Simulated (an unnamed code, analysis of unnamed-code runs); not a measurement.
## B_i (6-fold void) in BP (F-43m), charge +1

Wanted: the geometry of B_i (6-fold void) at charge +1 in BP (F-43m), and the states that it brings. We take a cell of 54 host atoms with 1 B put in.

Main program and level: unnamed code; plane-wave PAW DFT, PBE; relaxation and single points of a defect supercell at fixed charge in a uniform background.

### Step 1. Set-up

The cell holds 55 atoms: 28 B and 27 P. Cell: a = 9.648 Å, b = 9.648 Å, c = 9.648 Å, α = 60.0°, β = 60.0°, γ = 60.0°. It derives from BP (space group F-43m). Nearest the centre at fractional (0.792, 0.125, 0.292): B55 at 0.00 Å, P38 at 1.89 Å, B3 at 1.89 Å, B45 at 1.89 Å, P50 at 1.89 Å, P20 at 1.89 Å, B39 at 1.89 Å, P52 at 2.95 Å. The cell carries charge +1.

Coordinates:

```xyz
55
Lattice="0.0000 6.8221 6.8221 6.8221 0.0000 6.8221 6.8221 6.8221 0.0000" Properties=species:S:1:pos:R:3 pbc="T T T"
B     0.0000    0.0000    0.0000
P     3.4111    3.4111    3.4111
B     2.2740    2.2740    0.0000
P     5.6851    5.6851    3.4111
B     4.5481    4.5481    0.0000
P     7.9592    7.9592    3.4111
B     2.2740    0.0000    2.2740
P     5.6851    3.4111    5.6851
B     4.5481    2.2740    2.2740
P     7.9592    5.6851    5.6851
B     6.8221    4.5481    2.2740
P    10.2332    7.9592    5.6851
B     4.5481    0.0000    4.5481
P     7.9592    3.4111    7.9592
B     6.8221    2.2740    4.5481
P    10.2332    5.6851    7.9592
B     9.0962    4.5481    4.5481
P    12.5073    7.9592    7.9592
B     0.0000    2.2740    2.2740
P     3.4111    5.6851    5.6851
B     2.2740    4.5481    2.2740
P     5.6851    7.9592    5.6851
B     4.5481    6.8221    2.2740
P     7.9592   10.2332    5.6851
B     2.2740    2.2740    4.5481
P     5.6851    5.6851    7.9592
B     4.5481    4.5481    4.5481
P     7.9592    7.9592    7.9592
B     6.8221    6.8221    4.5481
P    10.2332   10.2332    7.9592
B     4.5481    2.2740    6.8221
P     7.9592    5.6851   10.2332
B     6.8221    4.5481    6.8221
P    10.2332    7.9592   10.2332
B     9.0962    6.8221    6.8221
P    12.5073   10.2332   10.2332
B     0.0000    4.5481    4.5481
P     3.4111    7.9592    7.9592
B     2.2740    6.8221    4.5481
P     5.6851   10.2332    7.9592
B     4.5481    9.0962    4.5481
P     7.9592   12.5073    7.9592
B     2.2740    4.5481    6.8221
P     5.6851    7.9592   10.2332
B     4.5481    6.8221    6.8221
P     7.9592   10.2332   10.2332
B     6.8221    9.0962    6.8221
P    10.2332   12.5073   10.2332
B     4.5481    4.5481    9.0962
P     7.9592    7.9592   12.5073
B     6.8221    6.8221    9.0962
P    10.2332   10.2332   12.5073
B     9.0962    9.0962    9.0962
P    12.5073   12.5073   12.5073
B     2.8426    7.3907    6.2536
```

Known beforehand: the electronic dielectric constant, 9.31, and the static one, 9.42, computed on the host (DFPT, PBEsol, on the r2SCAN cell), and a cell off the functional's own equilibrium shifts the ionic part.

The cell's shortest repeat is 9.6 Å.

### Step 2. Relaxing the atoms, PBE

Each atom starts 0.05 Å or so off its site in a random direction: a symmetric start keeps its symmetry, and would miss off-centre moves and Jahn–Teller distortions. Forces are taken at the zone centre alone. The cell holds 1 electron fewer than the neutral one, with a uniform background that keeps it neutral on the whole.

qp1.relax_smeared/input.yaml

```yaml
crystal:
  lattice:
    - [0.0, 2.27404919, 2.27404919]
    - [2.27404919, 0.0, 2.27404919]
    - [2.27404919, 2.27404919, 0.0]
  atoms:
    - { symbol: B, position: [0.0, 0.0, 0.0] }
    - { symbol: P, position: [0.75, 0.75, 0.75] }
  supercell: [3, 3, 3]
  defects:
    - { interstitial: { symbol: B, position: [0.791667, 0.125, 0.291667] } }
total_charge: 1
basis:
  ecutwfc: 420
  xc_grid: 2
hamiltonian:
  xc: pbe
  pseudopotentials: { kind: paw, paw: { folder: soft_1 } }
kpoints:
  mp_grid: { grid: [1, 1, 1] }
scf:
  occupations: { method: fermi_dirac, width: 0.01 }
  max_iter: 80
output:
  forces: true
  charged_corrections: { epsilon: 9.31, static_epsilon: 9.42 }
relax:
  f_tol: 0.01
  max_steps: 80
  random_displacement: { amplitude: 0.05, seed: 1397 }
checkpoint:
  write: "../qp1.relax_smeared.run"
  compress: false
  write_wavefunctions: true
  write_every: 100000
```

Command:

```console
dft run input.yaml --threads 4 --pin off --max-ram 7536MiB --backend cpu --events-out ev --progress --plain --runs-dir out
```

Numbers of over 12 decimals in the logs are rounded to 6 here.

Log:

```text
[... repeated set-up lines and file paths are left out, and long positions are rounded to six places ...]
Engine: dft, aarch64-unknown-linux-gnu
Pseudopotentials: kind: paw
Pseudopotential: B, paw, valence charge 3, recommended cutoff 420 eV (normal), soft_1/B.paw
Pseudopotential: P, paw, valence charge 5, recommended cutoff 420 eV (normal), soft_1/P.paw
Functional definition: PBE
  parameter kappa = 0.804
  parameter beta = 0.066725
  exchange = pbe_x(kappa = kappa, mu = beta*pi^2/3)
  correlation = pbe_c(beta = beta)
Crystal: 55 atoms, lattice volume = 635.029 Å³
Basis set: ecut = 420 eV, 12339 PW (Γ), exchange–correlation on 144×144×144 points (8 copies of the dense FFT grid, shifted against one another)
Bands: 164, of which v1, the nominal top of the filled ones, is band 109 counted from 1 (108 counted from 0)
Symmetry: 1 space group operations
k-points: 1
Non-local potential: B, projectors of the file, l = 0: 2, l = 1: 2, l = 2: 1
Non-local potential: P, projectors of the file, l = 0: 2, l = 1: 2, l = 2: 1
PAW form: soft (Blöchl's): semilocal exchange-correlation on the pseudo side does not see the compensation charge
PAW one-centre angular grid: B, 110 points (default); XC on 64 Gauss nodes
PAW one-centre angular grid: P, 110 points (default); XC on 64 Gauss nodes
Initial density: superposition of atomic densities (chi_scale 0.1, normalization cell, long waves kept (reshape's long-wave potential 0.02 eV rms))
Initial wavefunctions: pseudopotential atomic-orbital guess
Functional: x = pbe(κ = 0.804, μ = 0.219515), c = pbe(β = 0.066725)
SCF iter   1: F=—  HF=-24800.557648 eV  |F-HF|=—  |Δ(HF+E_count)|=         —  Δρ=9.69e-2  dr2=6.96e1  ethr=3.10e-3  ⟨swp⟩=6.0  Hψ=758  notcnv=0  defer=35
preconditioner: auto → Resta (q_TF=auto, 2.283 Å⁻¹)  ε∞=5.4  [insulator: Δε(μ)=0.604 eV  Ē_g=10.411 eV  σ=0.010 eV  W_gap=1.00  n_scr=136 (ndim 8)  ℏωp=21.8 eV  f_vac=0.000  D(μ)=0.00/eV (n_scr^D=0)  ε∞_Penn≈5.4]
SCF iter   2: F=—  HF=-24782.291450 eV  |F-HF|=—  |Δ(HF+E_count)|=    1.83e1  Δρ=4.49e-2  dr2=1.32e1  ethr=3.10e-3  ⟨swp⟩=3.0  Hψ=308  notcnv=0  defer=50
SCF iter   3: F=—  HF=-24778.343943 eV  |F-HF|=—  |Δ(HF+E_count)|=    3.95e0  Δρ=1.05e-2  dr2=8.27e-1  ethr=3.10e-3  ⟨swp⟩=2.0  Hψ=200  notcnv=0  defer=50
SCF iter   4: F=—  HF=-24778.318978 eV  |F-HF|=—  |Δ(HF+E_count)|=   2.50e-2  Δρ=2.28e-3  dr2=3.63e-2  ethr=3.79e-4  ⟨swp⟩=3.0  Hψ=303  notcnv=0  defer=50
SCF iter   5: F=—  HF=-24778.348594 eV  |F-HF|=—  |Δ(HF+E_count)|=   2.96e-2  Δρ=1.34e-3  dr2=3.01e-2  ethr=1.66e-5  ⟨swp⟩=3.0  Hψ=237  notcnv=0  defer=50
SCF iter   6: F=—  HF=-24778.348617 eV  |F-HF|=—  |Δ(HF+E_count)|=   2.34e-5  Δρ=2.83e-4  dr2=1.18e-3  ethr=1.38e-5  ⟨swp⟩=3.0  Hψ=203  notcnv=0  defer=50
SCF iter   7: F=—  HF=-24778.349165 eV  |F-HF|=—  |Δ(HF+E_count)|=   5.48e-4  Δρ=6.27e-5  dr2=2.46e-5  ethr=5.42e-7  ⟨swp⟩=3.0  Hψ=275  notcnv=0  defer=50
SCF iter   8: F=-24778.349196 eV  HF=-24778.349194 eV  |F-HF|=1.47e-6  |Δ(HF+E_count)|=   2.90e-5  Δρ=1.45e-5  dr2=1.52e-6  ethr=1.15e-9  ⟨swp⟩=5.0  Hψ=539  notcnv=0
SCF 1 converged in 8 iterations: F = -24778.349196 eV  dr2 = 1.52e-6
  greatest PAW one-centre occupation: 0.759 electrons in one spin orbital (limit 2), on the P atom at site 41 (counted from 0), in its partial waves of l = 0
relax step   1: F+E_penalty+E_count = -24778.34919594 eV  Δ(F+E_penalty+E_count) = +0.000e0 eV  max|allowed force component| = 1.818e0 eV/Å  Δτ_max = 0.0000 Å  (8 SCF iters, dr2 threshold 2.50e-6 eV, accepted)
[... the SCF cycles and remarks between the steps are left out from here to the last step ...]
relax step   2: F+E_penalty+E_count = -24779.69855605 eV  Δ(F+E_penalty+E_count) = -1.349e0 eV  max|allowed force component| = 1.124e0 eV/Å  Δτ_max = 0.0793 Å  (5 SCF iters, dr2 threshold 1.00e-4 eV, accepted)
relax step   3: F+E_penalty+E_count = -24780.05567464 eV  Δ(F+E_penalty+E_count) = -3.571e-1 eV  max|allowed force component| = 9.038e-1 eV/Å  Δτ_max = 0.2000 Å  (5 SCF iters, dr2 threshold 7.90e-5 eV, accepted)
relax step   4: F+E_penalty+E_count = -24780.03709753 eV  Δ(F+E_penalty+E_count) = +1.858e-2 eV  max|allowed force component| = 7.451e-1 eV/Å  Δτ_max = 0.1931 Å  (6 SCF iters, dr2 threshold 1.00e-4 eV, rejected (line search))
relax step   5: F+E_penalty+E_count = -24780.18393060 eV  Δ(F+E_penalty+E_count) = -1.283e-1 eV  max|allowed force component| = 1.671e-1 eV/Å  Δτ_max = 0.0946 Å  (8 SCF iters, accepted)
relax step   6: F+E_penalty+E_count = -24780.18990977 eV  Δ(F+E_penalty+E_count) = -5.979e-3 eV  max|allowed force component| = 6.587e-2 eV/Å  Δτ_max = 0.0246 Å  (5 SCF iters, dr2 threshold 1.74e-6 eV, accepted)
relax step   7: F+E_penalty+E_count = -24780.19077942 eV  Δ(F+E_penalty+E_count) = -8.696e-4 eV  max|allowed force component| = 5.525e-2 eV/Å  Δτ_max = 0.0039 Å  (5 SCF iters, dr2 threshold 2.71e-7 eV, accepted)
relax step   8: F+E_penalty+E_count = -24780.19056813 eV  Δ(F+E_penalty+E_count) = +2.113e-4 eV  max|allowed force component| = 6.532e-2 eV/Å  Δτ_max = 0.0194 Å  (6 SCF iters, dr2 threshold 4.75e-7 eV, rejected (line search))
relax step   9: F+E_penalty+E_count = -24780.19161044 eV  Δ(F+E_penalty+E_count) = -8.310e-4 eV  max|allowed force component| = 2.303e-2 eV/Å  Δτ_max = 0.0095 Å  (6 SCF iters, accepted)
relax step  10: F+E_penalty+E_count = -24780.19177612 eV  Δ(F+E_penalty+E_count) = -1.657e-4 eV  max|allowed force component| = 2.011e-2 eV/Å  Δτ_max = 0.0060 Å  (5 SCF iters, accepted)
relax step  11: F+E_penalty+E_count = -24780.19171838 eV  Δ(F+E_penalty+E_count) = +5.775e-5 eV  max|allowed force component| = 3.289e-2 eV/Å  Δτ_max = 0.0063 Å  (5 SCF iters, rejected (line search))
relax step  12: F+E_penalty+E_count = -24780.19187321 eV  Δ(F+E_penalty+E_count) = -9.709e-5 eV  max|allowed force component| = 1.327e-2 eV/Å  Δτ_max = 0.0031 Å  (5 SCF iters, accepted)
relax step  13: F+E_penalty+E_count = -24780.19213161 eV  Δ(F+E_penalty+E_count) = -2.584e-4 eV  max|allowed force component| = 2.639e-2 eV/Å  Δτ_max = 0.0112 Å  (6 SCF iters, accepted)
relax step  14: F+E_penalty+E_count = -24780.19364389 eV  Δ(F+E_penalty+E_count) = -1.512e-3 eV  max|allowed force component| = 3.254e-1 eV/Å  Δτ_max = 0.1013 Å  (7 SCF iters, dr2 threshold 3.03e-7 eV, accepted)
relax step  15: F+E_penalty+E_count = -24780.19637312 eV  Δ(F+E_penalty+E_count) = -2.729e-3 eV  max|allowed force component| = 1.742e-1 eV/Å  Δτ_max = 0.0375 Å  (4 SCF iters, dr2 threshold 1.00e-4 eV, accepted)
relax step  16: F+E_penalty+E_count = -24780.22644967 eV  Δ(F+E_penalty+E_count) = -3.008e-2 eV  max|allowed force component| = 3.841e-1 eV/Å  Δτ_max = 0.1107 Å  (6 SCF iters, dr2 threshold 8.69e-6 eV, accepted)
relax step  17: F+E_penalty+E_count = -24780.11535922 eV  Δ(F+E_penalty+E_count) = +1.111e-1 eV  max|allowed force component| = 8.947e-1 eV/Å  Δτ_max = 0.1952 Å  (5 SCF iters, dr2 threshold 4.23e-5 eV, rejected (line search))
relax step  18: F+E_penalty+E_count = -24780.28431672 eV  Δ(F+E_penalty+E_count) = -5.787e-2 eV  max|allowed force component| = 5.380e-1 eV/Å  Δτ_max = 0.0970 Å  (7 SCF iters, accepted)
relax step  19: F+E_penalty+E_count = -24780.37078698 eV  Δ(F+E_penalty+E_count) = -8.647e-2 eV  max|allowed force component| = 4.189e-1 eV/Å  Δτ_max = 0.1000 Å  (5 SCF iters, dr2 threshold 1.00e-4 eV, accepted)
relax step  20: F+E_penalty+E_count = -24780.43844135 eV  Δ(F+E_penalty+E_count) = -6.765e-2 eV  max|allowed force component| = 2.449e-1 eV/Å  Δτ_max = 0.1368 Å  (5 SCF iters, dr2 threshold 1.00e-4 eV, accepted)
relax step  21: F+E_penalty+E_count = -24780.38126505 eV  Δ(F+E_penalty+E_count) = +5.718e-2 eV  max|allowed force component| = 5.620e-1 eV/Å  Δτ_max = 0.1350 Å  (5 SCF iters, dr2 threshold 2.05e-5 eV, rejected (line search))
relax step  22: F+E_penalty+E_count = -24780.45837182 eV  Δ(F+E_penalty+E_count) = -1.993e-2 eV  max|allowed force component| = 2.008e-1 eV/Å  Δτ_max = 0.0675 Å  (7 SCF iters, accepted)
relax step  23: F+E_penalty+E_count = -24780.45586680 eV  Δ(F+E_penalty+E_count) = +2.505e-3 eV  max|allowed force component| = 2.863e-1 eV/Å  Δτ_max = 0.0335 Å  (5 SCF iters, dr2 threshold 1.38e-5 eV, rejected (line search))
relax step  24: F+E_penalty+E_count = -24780.46557935 eV  Δ(F+E_penalty+E_count) = -7.208e-3 eV  max|allowed force component| = 2.765e-2 eV/Å  Δτ_max = 0.0163 Å  (6 SCF iters, accepted)
relax step  25: F+E_penalty+E_count = -24780.46662793 eV  Δ(F+E_penalty+E_count) = -1.049e-3 eV  max|allowed force component| = 1.745e-2 eV/Å  Δτ_max = 0.0500 Å  (6 SCF iters, accepted)
SCF iter   1: F=—  HF=-24780.466363 eV  |F-HF|=—  |Δ(HF+E_count)|=         —  Δρ=1.42e-4  dr2=1.80e-4  ethr=6.49e-7  ⟨swp⟩=5.0  Hψ=387  notcnv=0  defer=46
SCF iter   2: F=—  HF=-24780.466330 eV  |F-HF|=—  |Δ(HF+E_count)|=   3.29e-5  Δρ=7.00e-5  dr2=3.05e-5  ethr=8.25e-8  ⟨swp⟩=2.0  Hψ=199  notcnv=0  defer=46
SCF iter   3: F=—  HF=-24780.466701 eV  |F-HF|=—  |Δ(HF+E_count)|=   3.71e-4  Δρ=1.27e-5  dr2=1.11e-6  ethr=1.40e-8  ⟨swp⟩=2.0  Hψ=223  notcnv=0  defer=46
SCF iter   4: F=-24780.466701 eV  HF=-24780.466701 eV  |F-HF|=5.59e-9  |Δ(HF+E_count)|=   1.55e-7  Δρ=3.58e-6  dr2=6.77e-8  ethr=4.59e-11  ⟨swp⟩=6.0  Hψ=540  notcnv=0
SCF 26 converged in 4 iterations: F = -24780.466701 eV  dr2 = 6.77e-8
relax step  26: F+E_penalty+E_count = -24780.46670056 eV  Δ(F+E_penalty+E_count) = -7.263e-5 eV  max|allowed force component| = 8.548e-3 eV/Å  Δτ_max = 0.0041 Å  (4 SCF iters, accepted)
NSCF: frozen V_eff on 1 k-points
the band table was solved once a step of the walk had ended and its energy, with any forces and stress, was formed, with the checks that follow a solve (895 applications of the Hamiltonian). They found nothing against the state; [...]
SCF converged after 4 iterations
Free energy (F): -24780.466701 eV
Harris-Foulkes:  -24780.466701 eV  (|F-HF|=5.59e-9)
Internal energy: -24780.466701 eV  (E = F + TS)
E sigma→0 (E₀):  -24780.466701 eV
Fermi energy:    9.911891 eV
--- Per-component energies (eV) ---
  E_band       = 639.159060
  E_kinetic    = 3343.637449
  E_local      = -1743.547293  (includes V_loc(G=0)·N_el)
  E_nonlocal   = 1070.878975
  E_hartree    = 503.550201
  E_xc         = -2911.982977
  E_vxc        = -2761.105903  (∫ρ·V_xc dr)
  E_paw        = -17257.501100  (= ΣΔE_a)
  E_vpaw       = -277.804398  (= ΣTr[D̂ρ^β])
  E_aug_tail   = 0.000169  (compensation charges beyond the density's cutoff)
  E_ewald      = -7785.502126
  E_smearing   = -0.000000  (= −TS)
  E_closure    = -0.000000  (closes the sum)
  E_deformation_potential = 16.335130  (in the stress; not in F)
  Σ components = -24780.466701   (vs F -24780.466701, Δ=0.00e0)
--- Forces (eV/Å), atoms counted from 1 ---
  atom   1  B     -0.00125202    -0.00029766     0.00057466
  atom   2  P      0.00019457     0.00108755    -0.00110549
  atom   3  B      0.00009455    -0.00157966     0.00095414
  [... 16 atoms left out ...]
  atom  20  P      0.00156171    -0.00143663    -0.00138642
  [... 1 atom left out ...]
  atom  22  P     -0.00040029     0.00193706    -0.00170435
  [... 15 atoms left out ...]
  atom  38  P      0.00211457     0.00179721     0.00151181
  atom  39  B      0.00095716    -0.00073220     0.00091441
  [... 1 atom left out ...]
  atom  41  B     -0.00811100    -0.00854752     0.00800901
  [... 3 atoms left out ...]
  atom  45  B     -0.00149721    -0.00016883    -0.00074053
  [... 4 atoms left out ...]
  atom  50  P     -0.00095970     0.00315214    -0.00313528
  [... 1 atom left out ...]
  atom  52  P      0.00135765     0.00073081    -0.00126603
  [... 2 atoms left out ...]
  atom  55  B     -0.00128326    -0.00211354     0.00197792
  max |Σ_I F_I| component: 4.07e-5 eV/Å
--- Charged-cell corrections in eV (Makov–Payne, q = +1.000 e, ε = 9.420) ---
  F (periodic)     = -24780.466701  (uncorrected; the corrections below are reported, never added to it)
  E_corr1          = +0.256830  (monopole, q²α_M/2εL)
  F Makov-Payne    = -24780.209870  (F + E_corr1; no measured alignment; for a localised charge, not one spread in a band: unchecked)
  no potential alignment in this run, which stands beside a crystal: run the host's input off dft write-host-input, and read the two finished runs by dft place-levels (neither reads a slab, a wire or a sheet, whose cell leaves a vacuum)
--- Band table (eV) ---
  k-point 0: bands = ["-6.3699", "-5.1133", "-4.3837", "-4.3836", [... 156 left out ...] "16.6190", "16.6192", "16.6615", "17.0738"]
--- Relaxed structure (26 steps of the walk, 20 accepted, 0 SCFs on fresh bases) ---
  F+E_penalty+E_count = -24780.46670056 eV   max|allowed force component| = 8.548e-3 eV/Å
  atoms:
    - { symbol: B, position: [0.002368, -0.001157, -0.003591] }
    - { symbol: P, position: [0.251064, 0.249566, 0.248299] }
    - { symbol: B, position: [-0.012926, 0.004126, 0.336551] }
    [... 16 atoms left out ...]
    - { symbol: P, position: [0.578562, 0.254662, 0.244005] }
    [... 1 atom left out ...]
    - { symbol: P, position: [0.582477, 0.248443, 0.586595] }
    [... 15 atoms left out ...]
    - { symbol: P, position: [0.922767, 0.254660, 0.243997] }
    - { symbol: B, position: [0.672246, 0.004126, 0.336541] }
    [... 1 atom left out ...]
    - { symbol: B, position: [0.668342, 0.000250, 0.663056] }
    [... 3 atoms left out ...]
    - { symbol: B, position: [0.672238, 0.318973, 0.336552] }
    [... 4 atoms left out ...]
    - { symbol: P, position: [0.922775, 0.910475, 0.243969] }
    [... 1 atom left out ...]
    - { symbol: P, position: [0.916530, 0.914383, 0.586595] }
    [... 2 atoms left out ...]
    - { symbol: B, position: [0.762395, 0.094273, 0.380926] }
```

Run time: 82 s. Hardware: 4 threads of Arm Neoverse V1, shared host; peak memory 0.72 GiB; 4.2 min of CPU time.

The steps of the relaxation (22 of 26):

```tsv
step	energy less that of the first step (eV)	largest force component (eV/Å)
1	0.0000	1.8179
2	-1.3494	1.1241
3	-1.7065	0.9038
5	-1.8347	0.1671
6	-1.8407	0.0659
7	-1.8416	0.0552
8	-1.8414	0.0653
9	-1.8424	0.0230
11	-1.8425	0.0329
12	-1.8427	0.0133
13	-1.8429	0.0264
14	-1.8444	0.3254
15	-1.8472	0.1742
16	-1.8773	0.3841
18	-1.9351	0.5380
19	-2.0216	0.4189
20	-2.0892	0.2449
21	-2.0321	0.5620
22	-2.1092	0.2008
24	-2.1164	0.0276
25	-2.1174	0.0174
26	-2.1175	0.0085
```

Relaxation steps 4, 8, 11, 17, 21, 23 were tried and not accepted.

The atoms that moved most (Å, from the sites as typed, ahead of the random displacement, the mean shift of all atoms taken out):

```tsv
atom	dx	dy	dz	length
B55	0.403	0.403	-0.403	0.699
B45	-0.072	0.054	-0.054	0.105
B3	0.054	-0.072	-0.054	0.105
B39	0.054	0.054	0.072	0.105
P50	-0.079	-0.005	0.005	0.080
P38	-0.005	-0.005	0.079	0.080
P20	-0.005	-0.079	0.005	0.080
P32	-0.045	-0.045	-0.020	0.066
```

The largest force component ends at 0.0085 eV/Å, within the tolerance of 0.01 eV/Å. The energy fell by 2.12 eV, counted from the randomly displaced start.

Neighbours of B55 at the end:

```tsv
atom	distance (Å)
B39	1.788
B3	1.788
B45	1.788
P50	2.200
P20	2.200
P38	2.200
B41	2.222
P34	2.467
P52	2.467
P22	2.467
```

(Part 1 of 2 ends here.)

[Logs are printed without paths, hosts, clocks, repeated set-up lines and the standing remarks that a program may print on its own settings, such as how far it seeks lower states.]

[Hosts, paths, dates, database ids (printed as entryN), source tags and the programs' standing remarks are cut or masked in the printed files.]

[A defect's name tells the site on which it was built; relaxed atoms can leave that site.]

[For some hosts the program warned that the k-mesh of the response run may be too coarse for force constants and the static dielectric constant; such warnings are not shown here.]
